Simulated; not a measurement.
# What KCdF3 (Pm-3m) distorts into, part 3 of 3

Wanted: the energy along a soft mode of KCdF3 (Pm-3m) and the structure at the end.

DFT PBEsol, scalar-relativistic, plane waves, PAW; PAW set soft_1.

So far. Step 5 (Energy along the mode, all amplitudes (two of the runs …): The lowest of the steps tried is at 0.45 Å, 15.6 meV/atom below the parent; the bottom of the well need not coincide with a step. Step 7 (The new phase in its own primitive cell): The largest force component left is 0.51 meV/Å and the pressure is -0.004 GPa, within the tolerances set. The cell now holds 16.20 Å³/atom. The relaxed cell has a = 6.048, c = 8.860 Å (conventional setting).

## 8. Modes of the new phase, k-mesh 6×6×6

A relaxed structure may still be a saddle point, so its zone-centre modes are computed. The response to a homogeneous field gives the Born charges and the dielectric tensor.

The input, input.yaml:

```yaml
crystal:
  lattice:
    - [-3.0237675935, 3.0237675935, 4.4300139934]
    - [3.0237675935, -3.0237675935, 4.4300139934]
    - [3.0237675935, 3.0237675935, -4.4300139934]
  atoms:
    - { symbol: K, position: [0.75, 0.25, 0.5] }
    - { symbol: K, position: [0.25, 0.75, 0.5] }
    - { symbol: Cd, position: [0.0, 0.0, 0.0] }
    - { symbol: Cd, position: [0.5, 0.5, 0.0] }
    - { symbol: F, position: [0.8167476307, 0.6832523693, 0.5] }
    - { symbol: F, position: [0.1832523693, 0.3167476307, 0.5] }
    - { symbol: F, position: [0.75, 0.75, 0.0] }
    - { symbol: F, position: [0.25, 0.25, 0.0] }
    - { symbol: F, position: [0.6832523693, 0.1832523693, 0.8665047386] }
    - { symbol: F, position: [0.3167476307, 0.8167476307, 0.1334952614] }
kpoints:
  mp_grid: { grid: [6, 6, 6] }
hamiltonian:
  xc: pbesol
  pseudopotentials: { kind: paw, paw: { folder: soft_1 }, xc_functional: pbe }
scf:
  occupations: { method: fixed }
output:
  eigenvalues: true
phonons:
  method: dfpt
  dielectric: true
  rigid_motions: translations
```

On the command line:

```bash
$ dft run input.yaml --threads 4 --pin off --max-ram 10240MiB --backend cpu --events-out ev --progress --plain --runs-dir out
```

Numbers of over 12 decimals in the logs are rounded to 6 here.

The log of the run:

```text
[...]
Crystal: 10 atoms, lattice volume = 162.017 Å³
Basis set: ecut = 420 eV, 3191 PW (Γ), exchange–correlation on 96×96×96 points (8 copies of the dense FFT grid, shifted against one another)
Bands: 60, of which v1, the nominal top of the filled ones, is band 50 counted from 1 (49 counted from 0)
Symmetry: 16 space group operations
k-points: 112 of 216 (irreducible under 1 space group operation, time reversal used)
[...]
SCF iter   1: F=—  HF=-24228.883925 eV  |F-HF|=—  |Δ(HF+E_count)|=         —  Δρ=2.12e-1  dr2=6.12e1  ethr=3.10e-3  ⟨swp⟩=4.6  Hψ=21715  notcnv=0  defer=856
[...]
SCF iter  13: F=-24210.453167 eV  HF=-24210.453167 eV  |F-HF|=0.00e0  |Δ(HF+E_count)|=  1.46e-11  Δρ=9.77e-8  dr2=1.88e-11  ethr=1.00e-12  ⟨swp⟩=14.3  Hψ=41659  notcnv=0
SCF 1 converged in 13 iterations: F = -24210.453167 eV  dr2 = 1.88e-11
[...]
NSCF: frozen V_eff on 4 k-points
DFPT response loops at Γ: preconditioner auto → Resta (q_TF=auto, 2.517 Å⁻¹)  ε∞=4.4 (no band partly filled); β = 1.00, the filter's whole step (`scf.mixing.beta` (0.50) is not read by the response loops at its default; to damp them type it under 1.00, their step now; it binds the ground state too); Broyden in place of MSR1
SCF converged after 13 iterations
Free energy (F): -24210.453167 eV
[...]
Internal energy: -24210.453167 eV  (E = F + TS)
E sigma→0 (E₀):  -24210.453167 eV
Fermi energy:    4.045489 eV
[...]
--- Band table (eV; the first three rows and the last of 112) ---
  k-point 0: bands = [... 46 lower, 2.7386, 2.7386, 4.0041, 4.0455, 7.2033, 12.0517, 12.1104, 12.1104, ... 6 higher]
  k-point 1: bands = [... 46 lower, 2.6589, 2.7399, 3.6678, 4.0311, 7.6615, 11.5912, 12.1781, 12.1813, ... 6 higher]
  k-point 2: bands = [... 46 lower, 2.7417, 2.9723, 3.0986, 4.0214, 8.7685, 11.1667, 12.0319, 12.4252, ... 6 higher]
  k-point 111: bands = [... 46 lower, 2.6053, 2.6053, 3.1344, 4.0071, 9.5941, 10.9113, 11.0277, 12.9727, ... 6 higher]
--- Phonons (Γ-DFPT): 8 representative perturbations + reference, on 112 of 216 k-points (Σ response iterations 30) ---
  k mesh reduced under 1 symmetry operation, with k and −k counted as one. Each operation leaves every solved perturbation unchanged. A smaller set is not considered because the run solves the response to a homogeneous field
  ASR residual: 1.009e-4 → 0.000e0 eV/Å²; symmetrization residual: 8.203e-6 eV/Å²
  ASR residual per site (eV/Å²): 1.01e-4 1.01e-4 1.70e-5 1.70e-5 5.50e-5 5.50e-5 2.61e-5 2.61e-5 5.50e-5 5.50e-5
  Γ frequencies (cm⁻¹): -52.03 -52.03 0.00 0.00 0.00 62.15 62.15 105.36 105.36 110.66 110.66 124.53 125.62 125.62 128.00 135.78 153.64 160.43 176.30 178.86 178.86 199.21 199.21 216.52 285.76 294.05 387.09 387.09 398.14 474.18
  ε∞ (high-frequency dielectric tensor):
        2.398703     0.000000    -0.000000
       -0.000000     2.398703    -0.000000
       -0.000000     0.000000     2.438503
  softest optical mode at Γ: -52.03 cm⁻¹; the repairs (sum rule, projections) moved no ω² at Γ by more than (2.09 cm⁻¹)²
  Born effective charges Z* (e; rows j = field, columns β = displacement):
    site 0:
         1.14847   -0.00000    0.00000
         0.00000    1.14847    0.00000
         0.00000   -0.00000    1.27517
    site 1:
         1.14847   -0.00000   -0.00000
         0.00000    1.14847   -0.00000
        -0.00000   -0.00000    1.27517
    site 2:
         2.33419   -0.11627    0.00000
         0.11627    2.33419   -0.00000
         0.00000    0.00000    2.33739
    site 3:
         2.33419    0.11627   -0.00000
        -0.11627    2.33419    0.00000
         0.00000    0.00000    2.33739
    site 4:
        -1.30491   -0.40119   -0.00000
        -0.40119   -1.30491   -0.00000
         0.00000   -0.00000   -0.91148
    site 5:
        -1.30491   -0.40119    0.00000
        -0.40119   -1.30491    0.00000
         0.00000    0.00000   -0.91148
    site 6:
        -0.87284   -0.00000    0.00000
         0.00000   -0.87284   -0.00000
        -0.00000    0.00000   -1.78960
    site 7:
        -0.87284   -0.00000    0.00000
         0.00000   -0.87284   -0.00000
         0.00000    0.00000   -1.78960
    site 8:
        -1.30491    0.40119    0.00000
         0.40119   -1.30491    0.00000
         0.00000    0.00000   -0.91148
    site 9:
        -1.30491    0.40119   -0.00000
         0.40119   -1.30491   -0.00000
        -0.00000   -0.00000   -0.91148
  Z* charge neutrality: 7.303e-5 e pre-enforcement
  k-mesh period / interband length: 36.3 Å / 1.11 Å = 32.82 at k = (0.0000, 0.0000, 0.0000), direct gap 3.158 eV — 14 or more, which is no proof of convergence
  optical modes at Γ without the LO–TO term, one row a degenerate level:
      ω (cm⁻¹)  modes    IR ((D/Å)²/amu)
        -52.03      2             0.0000
         62.15      2             6.2179
        105.36      2             0.0000
        110.66      2             0.3930
        124.53      1             0.2003
        125.62      2             4.8113
        128.00      1             0.0000
[...]
optical modes at Γ + LO–TO along q̂ = [1.0000, 0.0000, 0.0000]:
      ω (cm⁻¹)  modes    IR ((D/Å)²/amu)
[...]
optical modes at Γ + LO–TO along q̂ = [0.0000, 1.0000, 0.0000]:
      ω (cm⁻¹)  modes    IR ((D/Å)²/amu)
[...]
optical modes at Γ + LO–TO along q̂ = [0.0000, 0.0000, 1.0000]:
      ω (cm⁻¹)  modes    IR ((D/Å)²/amu)
[...]
135.78      1             0.0000
        160.43      1             0.0000
        176.30      1             0.0000
        178.86      2             0.0000
        199.21      2             3.6912
        216.52      1             0.0000
        234.39      1             3.8128
        285.76      1             0.0000
        294.05      1             0.0000
        387.09      2            14.2902
        461.80      1            12.1582
        474.18      1             0.0000
```

The job ended after 9.1 min (4 threads of Arm Neoverse V1, shared host; peak memory 4 GiB).

This step gave:

```yaml
sum_rule_residual_before_enforcement: 1.01e-4 eV/Å²
miss_of_the_charge_sum_rule: 7.30e-5 e
point_group: 4/mmm
highest_optical_mode_at_the_zone_centre_no_lo_to_term: 474.2 cm⁻¹
lowest_optical_zone_centre_mode: -52.03 cm⁻¹
mean_high_frequency_dielectric_constant: 2.412
largest_born_charge_third_of_the_trace: 2.335 e
top_of_the_zone_centre_spectrum_with_the_field: 474.2 cm⁻¹
```

Without the LO-TO term. Patterns of degenerate modes are one choice out of their space. The modes at Γ (shares of kinetic energy by element, %) (negative means imaginary):

```csv
mode,frequency (cm⁻¹),symmetry,K %,Cd %,F %
1,-52.0,Eg,17,0,83
2,-52.0,Eg,17,0,83
3,0.0,acoustic,19,54,27
4,0.0,acoustic,19,54,27
5,0.0,acoustic,19,54,27
6,62.1,Eu,45,2,53
7,62.1,Eu,45,2,53
8,105.4,Eg,79,0,21
9,105.4,Eg,79,0,21
10,110.7,Eu,35,14,51
11,110.7,Eu,35,14,51
12,124.5,A2u,69,27,4
13,125.6,Eu,1,54,44
14,125.6,Eu,1,54,44
15,128.0,B2g,99,0,1
16,135.8,B1u,0,0,100
17,153.6,A2u,13,10,77
18,160.4,A1g,0,0,100
19,176.3,A1u,0,100,0
20,178.9,Eg,4,0,96
21,178.9,Eg,4,0,96
22,199.2,Eu,0,66,34
23,199.2,Eu,0,66,34
24,216.5,B2g,1,0,99
25,285.8,B1g,0,0,100
26,294.1,A2g,0,0,100
27,387.1,Eu,0,9,91
28,387.1,Eu,0,9,91
29,398.1,A2u,0,9,91
30,474.2,A2g,0,0,100
```

Displacements in mode 2 (-52.0 cm⁻¹), the largest set to 1:
```
K1   0.01  0.38  0.00
K2  -0.01 -0.38  0.00
Cd3  0.00  0.00  0.00
Cd4  0.00  0.00  0.00
F5   0.00  0.00 -0.46
F6   0.00  0.00  0.46
F7  -0.03  1.00  0.00
F8   0.03 -1.00  0.00
F9   0.00  0.00 -0.49
F10  0.00  0.00  0.49
```

Displacements in mode 9 (105.4 cm⁻¹), the largest set to 1:
```
K1  -0.01  1.00  0.00
K2   0.01 -1.00  0.00
Cd3  0.00  0.00  0.00
Cd4  0.00  0.00  0.00
F5   0.00  0.00  0.48
F6   0.00  0.00 -0.48
F7   0.00 -0.33  0.00
F8   0.00  0.33  0.00
F9   0.00  0.00  0.47
F10  0.00  0.00 -0.47
```

Optical modes at the zone centre, without and with the macroscopic field of the longitudinal modes; each column is sorted by frequency, so a row need not hold one and the same mode. Modes with and without the field, by row:

```csv
rank among optical modes,no field (cm⁻¹),"q along (1, 0, 0) (cm⁻¹)","q along (0, 0, 1) (cm⁻¹)"
1,-52,-52,-52
2,-52,-52,-52
3,62.1,62.1,62.1
4,62.1,92.1,62.1
5,105.4,105.4,105.4
6,105.4,105.4,105.4
7,110.7,110.7,110.7
8,110.7,112,110.7
9,124.5,124.5,125.2
10,125.6,125.6,125.6
11,125.6,128,125.6
12,128,135.8,128
13,135.8,153.6,135.8
14,153.6,160.4,160.4
15,160.4,162.4,176.3
16,176.3,176.3,178.9
17,178.9,178.9,178.9
18,178.9,178.9,199.2
19,199.2,199.2,199.2
20,199.2,216.5,216.5
21,216.5,232.7,234.4
22,285.8,285.8,285.8
23,294.1,294.1,294.1
24,387.1,387.1,387.1
25,387.1,398.1,387.1
26,398.1,447.8,461.8
27,474.2,474.2,474.2
```

Born charge (rows field, columns displacement) (e), principal values of the symmetric part by kind of site:

```csv
atom,atoms with these values,low,middle,high,mean
K1,2,1.15,1.15,1.28,1.19
Cd3,2,2.33,2.33,2.34,2.34
F5,4,-1.71,-0.91,-0.90,-1.17
F7,2,-1.79,-0.87,-0.87,-1.18
```

In full for K1:

```
1.15 0.00 0.00
0.00 1.15 0.00
0.00 0.00 1.28
```

High-frequency dielectric tensor:

```
2.40 0.00 0.00
0.00 2.40 0.00
0.00 0.00 2.44
```

Transverse modes; imaginary modes are left out. Infrared lines, with heights relative to the strongest:

```csv
position (cm⁻¹),relative intensity
62,44
105,0.0
111,2.8
124,1.4
126,34
128,0.0
136,0.0
154,56
160,0.0
176,0.0
179,0.0
199,26
216,0.0
286,0.0
294,0.0
387,100
398,54
474,0.0
```

Before it was imposed, the acoustic sum rule was missed by 1.0e-4 eV/Å² and the charge sum rule by 7.3e-5 e. Small misses are needed for a sound result but don't prove that mesh and cutoff are converged. The lowest optical mode is imaginary, 52.0i cm⁻¹, so the energy falls along it.

## 9. Summary of results

```yaml
unstable_mode_of_the_parent: q = (-0.5, -0.5, -0.5), 98i cm⁻¹
depth_at_the_lowest_point_sampled: 15.6 meV/atom
largest_atomic_shift_at_that_point: 0.45 Å
space_group_reached_within_0p01_a: I4/mcm
energy_gained_over_the_parent_first_relaxation_on_the_mesh_of_the_frozen_mode: 22.0 meV/atom
volume_per_atom_phase_reached: 16.2 Å³
gap_on_the_k_mesh_phase_reached: 3.16 eV
lowest_optical_zone_centre_mode_phase_reached: -52.0 cm⁻¹
highest_optical_mode_at_the_zone_centre_no_lo_to_term_phase_reached: 474 cm⁻¹
```

**Reading.** Along this mode the structure falls into I4/mcm, 22.0 meV/atom below the parent. At the parent's cell the well is 15.58 meV/atom deep on the steps tried, with its lowest point at a shift of 0.45 Å. Relaxing atoms and cell changes the gain by +6.39 meV/atom against the lowest step (energies at zero smearing). The new phase still has an imaginary mode at the zone centre of its cell, so it is a saddle point on the way to a lower structure. Of the 4 patterns followed to their end from this parent, this one ends 2.14 meV/atom above the lowest, Imma. Another end point lies within 1 meV/atom; how such a difference moves with mesh and cutoff was not tested. Each path keeps the symmetry of its pattern, so a lower phase may lie along a pattern not tried. The PAW files were made for PBE and serve the other functionals too.

[Logs are printed without paths, hosts, clocks, repeated set-up lines and the standing remarks that a program may print on its own settings, such as how far it seeks lower states.]

[Hosts, paths, dates, database ids (printed as entryN), source tags and the programs' standing remarks are cut or masked in the printed files.]
